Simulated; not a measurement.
# H_F (0) in a 64-atom cell of LiF (Fm-3m), part 2 of 2

One charge state (0) of a hydrogen on a lattice site in LiF (Fm-3m), run in a cell of 64 host atoms with 1 F taken out and 1 H put in.

Plane-wave PAW DFT, PBE; relaxation and single points of a defect supercell.

So far: The starting structure; Relaxation, PBE.

### Step 3. Single point

Level of this step: plane-wave PAW DFT, PBE; single point of a neutral defect supercell on the structure relaxed with PBE.

This run also reports how far each state near the gap is spread.

q0.point/input.yaml

```yaml
crystal:
  checkpoint: "../q0.relax_smeared.run"
  host: checkpoint
basis:
  ecutwfc: 420
  xc_grid: 2
hamiltonian:
  xc: pbe
kpoints:
  mp_grid: { grid: [1, 1, 1] }
scf:
  occupations: { method: fermi_dirac, width: 0.01 }
  max_iter: 60
output:
  forces: true
  eigenvalues: true
  charged_corrections:
    epsilon: 2.05
    static_epsilon: 11.08
    defect_position: [0.25, 0.5, 0.5]
  eigenstates: { localisation: true }
  populations: true
  band_densities: [{ bands: [v1, v1] }, { bands: [c1, c1] }]
  write_density: true
  write_potential: true
  volumetric_format: npy
  elf: true
checkpoint:
  read: "../q0.relax_smeared.run"
  write: "../q0.point.run"
  compress: false
  write_wavefunctions: false
  write_every: 100000
```

The run is started by

```console
$ dft run input.yaml --threads 4 --pin off --max-ram 7536MiB --backend cpu --events-out ev --progress --plain --runs-dir out
```

Numbers of over 12 decimals in the logs are rounded to 6 here.

The log of the run:

```text
[...]
Warning: at least one further symmetry operation maps every atom of the structure, as the run holds it, onto an atom to within 3.05e-5 (fractional), and is not used: no operation is sought that the atoms, as the run holds them, miss by more than 2.00e-5, [...]
crystal.checkpoint: the structure is that of <dir>, a `relax` run, at its step 4: its result, under pbe at a charge of 0 e; 64 atoms read, 0 with a starting moment; crystal.structure_sha256 for this input is
[...]
Crystal: 64 atoms, lattice volume = 538.353 Å³
Basis set: ecut = 420 eV, 10443 PW (Γ), exchange–correlation on 120×120×120 points (8 copies of the dense FFT grid, shifted against one another)
Bands: 221, of which v1, the nominal top of the filled ones, is band 157 counted from 1 (156 counted from 0)
Symmetry: 1 space group operations
[...]
k-points: 1
[...]
Stability of the state it starts from, as read at its close in the unpolarized treatment: not read negative (Ritz values of 1 − χ₀K, real part plus size of imaginary part, from 1.0 to 1.1, by its mixing steps under no symmetry)
[...]
SCF iter   1: F=—  HF=-31722.390907 eV  |F-HF|=—  |Δ(HF+E_count)|=         —  Δρ=2.60e-6  dr2=2.07e-8  ethr=2.09e-11  ⟨swp⟩=4.0  Hψ=528  notcnv=0
[...]
SCF iter   2: F=-31722.390907 eV  HF=-31722.390907 eV  |F-HF|=9.71e-9  |Δ(HF+E_count)|=   1.75e-8  Δρ=1.36e-6  dr2=4.76e-9  ethr=6.60e-12  ⟨swp⟩=6.0  Hψ=853  notcnv=0
SCF 1 converged in 2 iterations: F = -31722.390907 eV  dr2 = 4.76e-9
[...]
SCF converged after 2 iterations
Free energy (F): -31722.390907 eV
[...]
Internal energy: -31722.390907 eV  (E = F + TS)
E sigma→0 (E₀):  -31722.390907 eV
Fermi energy:    6.187893 eV
[...]
--- Forces (eV/Å), atoms counted from 1 ---
  atom   1  Li     0.00001089     0.00001184     0.00018152
  atom   2  Li    -0.00008717     0.00010639     0.00010223
  [... 9 atoms left out ...]
  atom  12  Li    -0.00007564     0.00031974     0.00010222
  [... 6 atoms left out ...]
  atom  19  Li    -0.00031069    -0.00002867     0.00026944
  [... 5 atoms left out ...]
  atom  25  Li     0.00006281     0.00017941    -0.00009552
  [... 1 atom left out ...]
  atom  27  Li    -0.00016327     0.00001539    -0.00024325
  atom  28  Li     0.00004558    -0.00027992    -0.00001489
  atom  29  F     -0.00004076     0.00003486    -0.00016355
  atom  30  F     -0.00004875    -0.00019415     0.00002909
  atom  31  H     -0.00006873    -0.00022840     0.00007694
  atom  32  F     -0.00007887    -0.00013777    -0.00014257
  [... 24 atoms left out ...]
  atom  57  Li    -0.00018543     0.00004240    -0.00006738
  [... 7 atoms left out ...]
  max |Σ_I F_I| component: 1.35e-3 eV/Å
--- Band table (eV) ---
[...]
--- Löwdin populations: 64 sites ---
  site symbol       q [e]
     0     Li      2.2181
     1     Li      2.2182
  [... 9 atoms left out ...]
    11     Li      2.2366
  [... 6 atoms left out ...]
    18     Li      2.2366
  [... 5 atoms left out ...]
    24     Li      2.2366
  [... 1 atom left out ...]
    26     Li      2.2366
    27     Li      2.2366
    28      F      7.7262
    29      F      7.7262
    30      H      1.5968
    31      F      7.7262
  [... 24 atoms left out ...]
    56     Li      2.2366
  [... 7 atoms left out ...]
  spilling = 0.005813 (of n_electrons = 314.000000)
--- Band densities, each state counted as filled ---
  window                                       electrons  max residual (eV)  cut levels
  bands: [v1, v1]                               2.000000            5.5e-10           0
  bands: [c1, c1]                               2.000000             3.2e-5           0
```

Wall time 0.98 s (4 threads of AMD EPYC 9R45, shared host); peak memory 0.72 GiB.

States next to the filling edge at the first k-point, on the run's own zero (eigenstates.tsv). The participation number counts the atoms that a state is spread over, of 64; bands count from 0.

| spin | band | energy (eV) | occupation | participation | largest share on | share |
| --- | --- | --- | --- | --- | --- | --- |
| both | 151 | 0.435 | 2.00 | 17.7 | F6 | 0.07 |
| both | 152 | 0.435 | 2.00 | 17.6 | F40 | 0.07 |
| both | 153 | 0.628 | 2.00 | 31.9 | F15 | 0.05 |
| both | 154 | 0.628 | 2.00 | 31.8 | F63 | 0.05 |
| both | 155 | 0.628 | 2.00 | 31.9 | F23 | 0.05 |
| both | 156 | 2.741 | 2.00 | 2.3 | H31 | 0.66 |
| both | 157 | 9.635 | 0.00 | 62.4 | F39 | 0.02 |
| both | 158 | 10.970 | 0.00 | 18.2 | H31 | 0.15 |
| both | 159 | 10.970 | 0.00 | 18.2 | H31 | 0.15 |
| both | 160 | 10.970 | 0.00 | 18.0 | H31 | 0.15 |
| both | 161 | 11.304 | 0.00 | 54.4 | F40 | 0.02 |

Under PBE at the zone centre alone, the highest filled state is spread over 2 of 64 atoms, and the lowest empty one, 6.89 eV above it, is spread over 62 of 64 atoms.

Löwdin populations of the atoms near the centre, and their excess over far atoms of the same element, which can also hold differences between inequivalent host sites (the log counts sites from 0):

| atom | distance from the centre (Å) | electrons | excess |
| --- | --- | --- | --- |
| H31 | 0.01 | 1.597 | - |
| Li28 | 2.03 | 2.237 | 0.019 |
| Li25 | 2.04 | 2.237 | 0.019 |
| Li27 | 2.04 | 2.237 | 0.019 |
| Li19 | 2.04 | 2.237 | 0.019 |
| Li57 | 2.04 | 2.237 | 0.019 |
| Li12 | 2.05 | 2.237 | 0.019 |
| F30 | 2.87 | 7.726 | 0.001 |

Smooth density of the highest filled band in the ac plane at fractional y = 0.500, through the centre, with atoms of Li and F and H within 0.45 Å of it.

Values in units of 1e-1 Å⁻³, 12 rows by 16 columns, each cell a mean:
```
0.0 0.0 0.0 0.0 0.0 0.0 0.0 0.0 0.0 0.0 0.0 0.0 0.0 0.0 0.0 0.0
0.0 0.0 0.0 0.0 0.0 0.0 0.0 0.0 0.0 0.0 0.0 0.0 0.0 0.0 0.0 0.0
0.2 0.1 0.0 0.0 0.1 0.0 0.0 0.2 0.3 0.1 0.0 0.0 0.0 0.0 0.0 0.3
0.4 0.1 0.1 0.1 0.2 0.1 0.0 0.3 0.2 0.0 0.0 0.0 0.0 0.0 0.0 0.0
0.0 0.1 0.5 1.1 1.4 0.7 0.2 0.0 0.0 0.0 0.0 0.0 0.0 0.0 0.0 0.0
0.0 0.3 1.4 5.5 8.1 2.5 0.6 0.1 0.0 0.0 0.0 0.0 0.0 0.0 0.0 0.0
0.0 0.3 1.1 4.0 5.5 1.9 0.5 0.1 0.0 0.0 0.0 0.0 0.0 0.0 0.0 0.0
0.0 0.1 0.3 0.7 0.8 0.4 0.1 0.0 0.0 0.0 0.0 0.0 0.0 0.0 0.0 0.0
0.5 0.1 0.0 0.1 0.1 0.0 0.0 0.4 0.3 0.0 0.0 0.0 0.0 0.0 0.0 0.1
0.1 0.0 0.0 0.0 0.0 0.0 0.0 0.0 0.3 0.1 0.0 0.0 0.0 0.0 0.0 0.2
0.0 0.0 0.0 0.0 0.0 0.0 0.0 0.0 0.0 0.0 0.0 0.0 0.0 0.0 0.0 0.0
0.0 0.0 0.0 0.0 0.0 0.0 0.0 0.0 0.0 0.0 0.0 0.0 0.0 0.0 0.0 0.0
```
Columns run along a (8.1 Å), rows up along c (8.1 Å). Atoms in or near the plane, at fractional coordinates: Li at (0.00, 0.00), Li at (0.25, 0.25), F at (0.00, 0.25), F at (0.25, 0.00), Li at (0.00, 0.50), Li at (0.25, 0.75), F at (0.00, 0.75), H at (0.25, 0.50), Li at (0.50, 0.00), Li at (0.75, 0.25), F at (0.50, 0.25), F at (0.75, 0.00), Li at (0.50, 0.50), Li at (0.75, 0.75) and more.

Smooth density of the lowest empty band in the ac plane at fractional y = 0.500, through the centre, with atoms of Li and F and H within 0.45 Å of it.

Ten steps, logarithmic in the rise over the least value, from '_' (0.00 × 1e-2 Å⁻³) to '@' (4.18 × 1e-2 Å⁻³), each cell a mean:
```
++====--==%%%%++--====++++----..**%%**..----==
--==++++--------==++==----====--::--::--====--
--==++++++====++++++==----======------======--
--::==++++++++++++++::::::::======--======::::
%%==--============----%%%%--------++--------%%
%%==..--::++++::--..==%%@@==::--++##++----==@@
++::..::__====..::....==++::======++======::++
..__....__....__....__..::==++++++====++++==::
--....____::::____....::==++++++==--==++++++==
::______--++++--..____::==++++==::==::--++++==
++--__::++####++::__--++==++++::##@@##::++++==
**==..::++%%%%**--..==**==++++::##@@%%::==++==
--..__..==****==..__..----++++--++##++--++++==
--..____..----::____..::==++++++--::--++++++==
::....____....____....::--==++++++==++++++++--
--......__----__....__::--::==++======++==----
##--..::..++++::::..--##%%----====**====----%%
@@++::==--====--==::==%%@@==::--==**==--::==@@
++::==++++====++++==::++++..--==------==--::++
::==++++++++++++++++==::::--======--======--::
--++++++==----==++++++----======::::::======--
====++==::****--==++====----==::==**==::====--
##====--++@@@@**::====##**----::##@@##::----++
```
Columns run along a (8.1 Å), rows up along c (8.1 Å). Atoms in or near the plane, at fractional coordinates: Li at (0.00, 0.00), Li at (0.25, 0.25), F at (0.00, 0.25), F at (0.25, 0.00), Li at (0.00, 0.50), Li at (0.25, 0.75), F at (0.00, 0.75), H at (0.25, 0.50), Li at (0.50, 0.00), Li at (0.75, 0.25), F at (0.50, 0.25), F at (0.75, 0.00), Li at (0.50, 0.50), Li at (0.75, 0.75) and more.

Valence density in the ac plane at fractional y = 0.500, through the centre, with atoms of Li and F and H within 0.45 Å of it. It is the smooth field of the valence electrons, not physical close to the nuclei.

Ten even steps from '0' (0 e/Å³) to '9' (12 e/Å³), each cell a mean:
```
30001562000320003640001
00000110000000000110000
00000000000000000000000
10000000000100000000000
52000220002541000210003
94000450003971002620016
52000110002541000200003
10000000000000000000000
00000000000000000000000
00000000000000001110000
30000000000320003740002
51000000001530004951003
10000000000100002320000
00000000000000000000000
00000000000000000000000
21000000001220000000002
83000330003861001420015
83000440003861001420015
21000000001210000000001
00000000000000000000000
00000000000000000000000
10001331000110002420000
51002882001530015951003
```
Columns run along a (8.1 Å), rows up along c (8.1 Å). Atoms in or near the plane, at fractional coordinates: Li at (0.00, 0.00), Li at (0.25, 0.25), F at (0.00, 0.25), F at (0.25, 0.00), Li at (0.00, 0.50), Li at (0.25, 0.75), F at (0.00, 0.75), H at (0.25, 0.50), Li at (0.50, 0.00), Li at (0.75, 0.25), F at (0.50, 0.25), F at (0.75, 0.00), Li at (0.50, 0.50), Li at (0.75, 0.75) and more.

From the caveats of place-levels on the PBE run of this state at the zone centre alone, each cut to its opening words:

- charge 0: its only k-point is the zone centre, where a defect's energies can be off by tenths of an eV or more

### Step 4. Summary of results

```
charge                                                                 : 0
total moment                                                           : none, the run has no spin polarisation
energy gained in the first finished relaxation of this state as set up : 0.33 eV, from the randomly displaced start
largest displacement from the ideal sites                              : 0.01 Å
neighbours of H31                                                      : Li 2.04, Li 2.04, Li 2.04, Li 2.04, Li 2.04, Li 2.04 Å
move of H31 off its site                                               : 0.00 Å
highest filled state at the first k-point                              : spread over 2 of 64 atoms
lowest empty state at the first k-point                                : 6.89 eV above it, spread over 62 of 64 atoms
```

At charge 0 the cell relaxes by 0.33 eV from its start (a figure that depends in part on that start) in its first finished relaxation; after the last one (PBE) atoms stand up to 0.01 Å from the ideal sites; at the first k-point the highest filled state is spread over 2 of 64 atoms and the lowest empty one lies 6.89 eV above it. place-levels (PBE) holds charge 0 at 0 μB. The energy fell by 0.335 eV from the randomly displaced start; against the sites as typed, Li28 ends farthest off, by 0.01 Å, once the mean shift is taken out. Keep in mind: sampling at the zone centre alone can move energies of charged and open-shell states by tenths of an eV or more in cells of this size; the images are only 8.1 Å apart; PBE makes the gap too small and tends to spread out bound carriers.

[Logs are printed without paths, hosts, clocks, repeated set-up lines and the standing remarks that a program may print on its own settings, such as how far it seeks lower states.]

[Hosts, paths, dates, database ids (printed as entryN), source tags and the programs' standing remarks are cut or masked in the printed files.]

[A defect's name tells the site on which it was built; relaxed atoms can leave that site.]

[For some hosts the program warned that the k-mesh of the response run may be too coarse for force constants and the static dielectric constant; such warnings are not shown here.]
